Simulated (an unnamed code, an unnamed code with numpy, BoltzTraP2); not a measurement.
# Carriers in ZnO (zincite), part 3 of 3

Wanted: the gap, valleys, effective masses and constant-relaxation-time transport of ZnO (zincite).

unnamed code; DFT PBE, scalar-relativistic, plane waves, PAW.

So far, gap on the ground-state mesh (eV): step 2 (a first look on a coarse mesh) 0.803; step 3 (run at the given cell) 0.804; step 4 (bands over the whole zone) 0.804; step 5 (effective masses) 0.804. Also hole density-of-states mass at 300 K (m_e): step 6 (transport from the interpolated bands) 2.97.

**7. The same bands in BoltzTraP2**

A public code on the same bands checks the own sums.

This step: DFT PBE, scalar-relativistic, plane waves, PAW; rigid bands, constant relaxation time (BoltzTraP2 26.3.1).

Started as:

```
$ btp2 -vv -n 4 interpolate -m 3 -e -0.1 -E 0.1 boltztrap.boltztrap
$ btp2 -vv -n 4 integrate interpolation.bt2 300:801:250
```

It took 4.7 s on 4 threads of Arm Neoverse V2, shared host; peak memory 0.48 GiB.

Resolved: 1.6 or more steps of the interpolation mesh to the thermal or Fermi wavevector, and some 400 points in the thermal shell; interpolated between the rows of .condtens and .halltens to the stated doping; y agrees with x. Transport, by row:

```
T (K)  doping (cm^-3, + holes)  mu - E_VBM (eV)  S x (uV/K)  S z (uV/K)  sigma/tau x (1/(Ω m s))  sigma/tau z (1/(Ω m s))  kappa_e/tau x (W/(m K s))  kappa_e/tau z (W/(m K s))  R_H xyz, B along z (cm³/C)  resolved by the mesh
  300                 -1.00e21             1.97        -6.9       -13.8                  6.14e19                  5.60e19                    4.35e14                    4.99e14                    -0.00609                    no
  300                 -3.00e20             1.47       -11.6       -16.9                  2.52e19                  2.51e19                    1.72e14                    1.85e14                     -0.0205                    no
  300                 -1.00e20            1.185       -43.5       -33.7                  9.80e18                  1.27e19                    8.24e13                    6.86e13                     -0.0678                    no
  300                 -3.00e19           0.9975       -38.1       -50.7                  3.92e18                  4.75e18                    2.94e13                    2.22e13                      -0.216                    no
  300                 -1.00e19           0.8998      -107.3       -75.2                  1.41e18                  1.48e18                    1.00e13                    1.14e13                      -0.676                    no
  300                 -1.00e18           0.7975      -237.5      -300.3                  1.88e17                  1.43e17                    9.42e11                    5.24e11                       -5.67                    no
  300                  1.00e18           0.1261       630.7         650                  1.65e16                  1.02e16                    9.02e10                    6.42e10                        12.1                   yes
  300                  1.00e19            0.066       432.8       452.3                  1.64e17                  1.02e17                    9.09e11                    6.47e11                        1.21                   yes
  300                  3.00e19           0.0363       339.2       359.1                  4.92e17                  3.08e17                    2.75e12                    1.95e12                         0.4                   yes
  300                  1.00e20          6.00e-4       239.9       260.2                  1.61e18                  1.03e18                    9.42e12                    6.66e12                       0.115                   yes
  300                  3.00e20          -0.0398       160.4       179.1                  4.58e18                  3.11e18                    2.89e13                    2.08e13                      0.0334                   yes
  300                  1.00e21          -0.1056        95.9         108                  1.39e19                  1.07e19                    9.46e13                    7.26e13                     0.00824                   yes
  550                 -1.00e21            1.967       -17.9         -22                  6.01e19                  6.10e19                    7.85e14                    8.56e14                    -0.00622                   yes
  550                 -3.00e20            1.466       -31.5         -30                  2.45e19                  2.52e19                    3.26e14                    3.41e14                      -0.021                    no
  550                 -1.00e20            1.177       -53.5       -52.5                  1.04e19                  1.12e19                    1.38e14                    1.31e14                     -0.0637                    no
  550                 -3.00e19           0.9862       -96.3       -94.8                  3.87e18                  4.05e18                    4.68e13                    4.55e13                      -0.211                    no
  550                 -1.00e19           0.8792      -160.9      -161.1                  1.42e18                  1.44e18                    1.60e13                    1.64e13                      -0.642                    no
  550                 -1.00e18           0.7394      -331.1      -349.1                  1.56e17                  1.48e17                    1.68e12                    1.40e12                       -6.28                    no
  550                  1.00e18           0.2788       721.9       742.8                  1.47e16                  1.06e16                    1.79e11                    1.42e11                        10.1                   yes
  550                  1.00e19           0.1693       525.2       546.5                  1.47e17                  1.06e17                    1.60e12                    1.24e12                        1.01                   yes
  550                  3.00e19           0.1164       431.3       452.4                  4.40e17                  3.19e17                    4.80e12                    3.74e12                       0.335                   yes
  550                  1.00e20           0.0564         330       350.7                  1.46e18                  1.06e18                    1.60e13                    1.25e13                      0.0986                   yes
  550                  3.00e20          -0.0037       242.2       261.3                  4.28e18                  3.21e18                    4.81e13                    3.80e13                      0.0314                   yes
  550                  1.00e21          -0.0863       157.8       172.4                  1.36e19                  1.09e19                    1.58e14                    1.30e14                     0.00874                   yes
  800                 -1.00e21            1.962       -27.1       -29.4                  5.95e19                  6.18e19                    1.15e15                    1.21e15                    -0.00628                   yes
  800                 -3.00e20            1.458       -46.6         -45                  2.43e19                  2.51e19                    4.64e14                    4.79e14                      -0.021                   yes
  800                 -1.00e20            1.166       -74.4       -75.1                  1.03e19                  1.07e19                    1.86e14                    1.88e14                     -0.0635                    no
  800                 -3.00e19           0.9664      -132.9        -133                  3.72e18                  3.81e18                    6.09e13                    6.25e13                      -0.212                    no
  800                 -1.00e19           0.8462      -206.2      -208.2                  1.34e18                  1.36e18                    2.11e13                    2.12e13                      -0.641                    no
  800                 -1.00e18           0.6671      -380.6      -389.6                  1.48e17                  1.47e17                    3.25e12                    2.92e12                       -6.08                    no
  800                  1.00e18           0.4464       341.9       281.2                  2.08e16                  1.76e16                    7.56e12                    7.14e12                       -8.93                   yes
  800                  1.00e19           0.2904         577       594.1                  1.39e17                  1.10e17                    3.26e12                    2.90e12                       0.902                   yes
  800                  3.00e19            0.214       488.8       507.5                  4.15e17                  3.28e17                    6.89e12                    5.74e12                       0.312                   yes
  800                  1.00e20           0.1288       387.1       405.6                  1.38e18                  1.09e18                    2.19e13                    1.80e13                      0.0933                   yes
  800                  3.00e20           0.0469       296.2       313.6                  4.09e18                  3.29e18                    6.51e13                    5.41e13                      0.0306                   yes
  800                  1.00e21          -0.0565       203.3       217.8                  1.33e19                  1.11e19                    2.15e14                    1.83e14                      0.0089                   yes
```

Where its mesh resolves the carriers it lies within 2 µV/K of the own sums, in the mean over directions.

**8. Transport again, with the gap or the interpolation changed**

A gap that is too small overstates the minority carriers when hot, so the conduction bands are shifted up rigidly.

This step: DFT PBE, scalar-relativistic, plane waves, PAW (unnamed code with numpy post-processing).

Numbers from this step:

* gap used: 3.4 eV

Mean of the diagonal. Seebeck coefficient against n-type doping:

```
n-type doping (cm^-3)  300 K (μV/K)  600 K (μV/K)  900 K (μV/K)
               1.0e17          -449          -547          -608
               1.0e18          -256          -350          -410
               3.0e18             -          -260          -318
               1.0e19         -97.6          -170          -222
               3.0e19         -54.3          -104          -146
               1.0e20         -28.6           -57         -84.4
               3.0e20         -16.4         -33.6         -50.6
               1.0e21         -10.2             -             -
```

Mean of the diagonal. Seebeck coefficient against p-type doping:

```
p-type doping (cm^-3)  300 K (μV/K)  600 K (μV/K)  900 K (μV/K)
               1.0e17           836           944          1005
               1.0e18           638           745           807
               3.0e18           544           651           712
               1.0e19           440           547           608
               3.0e19           347           453           514
               1.0e20           248           351           411
               3.0e20           167           262           319
               1.0e21           101           174           223
```

Settings: bands on 24×24×12 points, 2657 star functions (5 a point), sums on 135×135×72; conduction bands shifted by 2.60 eV, to a gap of 3.40 eV (a typed value near the measured gaps).

For p-type 1e18 cm⁻³ at 900 K the Seebeck coefficient goes from -76 to 807 µV/K.

**9. Results**

```yaml
gap: 0.804 eV, direct
valence_band_maximum: Γ
conduction_band_minimum: Γ
electron_masses_m: 0.145, 0.145, 0.148
hole_masses_along_100_from_the_top_branch_down_m: 2.21, 0.161, 2.24
hole_masses_along_001_from_the_top_branch_down_m: 2.92, 2.92, 0.163
seebeck_coefficient_at_300_k_n_type_1e19_cm_minus3_x_y_z: -97, -97, -99 µV/K
seebeck_coefficient_at_300_k_p_type_1e19_cm_minus3_x_y_z: 434, 434, 452 µV/K
```

What this shows: ZnO (zincite) has a direct gap of 0.80 eV at this level, from Γ to Γ, with conductivity masses of 0.15 mₑ (from the curvature) for electrons and 2.0 mₑ (thermal average) for holes. The conduction valley is nearly isotropic. The valence top is 2-fold degenerate, so holes have several branches whose masses depend on direction. At 1e20 cm⁻³ and 300 K the power factor over τ is larger for holes, by a factor of 9.7; equal relaxation times are assumed, which favours heavy bands. At low doping and high temperature, carriers excited across this gap cut the Seebeck coefficient and raise the Lorenz number. BoltzTraP2 and the finer own interpolation differ by 1 µV/K in the median over 6 shared points, 2 at most. In a two-band k·p picture mₑ/m* = 1 + E_P/E_g, which gives a Kane energy of 5 eV: the mass scales with the gap, so a level that opens the gap makes the electrons heavier. Between 1e17 and 1e18 cm⁻³ the Seebeck coefficient of holes falls by 198 µV/K, the (k/e) ln 10 = 198 µV/K a decade of a non-degenerate gas. Semilocal functionals usually give gaps that are too small, and light masses that are too light along with them. The cell is held at the given size, where this functional leaves a pressure of 4.9 GPa; gaps, masses and elastic constants belong to that cell. Heavy hole masses rest on level differences of a few meV, which the changing plane-wave count disturbs at this cutoff; they can be off by a quarter.

Comparison with the measured values:

```
                  quantity  measured              PBE
band gap (direct gap) (eV)       3.4  0.80 (-2.60 eV)
```

Measured values from arxiv:0805.4641 (2008).

**Verdict.** The band gap is off by -2.60 eV: a clear miss. Local and semilocal functionals usually give gaps below the measured ones. Zero-point and thermal motion shift the measured gap.

[Launcher and loader lines and one remark on files are left out of these logs.]

[Logs are printed without paths, hosts, clocks, repeated set-up lines and the standing remarks that a program may print on its own settings, such as how far it seeks lower states.]

[Hosts, paths, dates, database ids (printed as entryN), source tags and the programs' standing remarks are cut or masked in the printed files.]
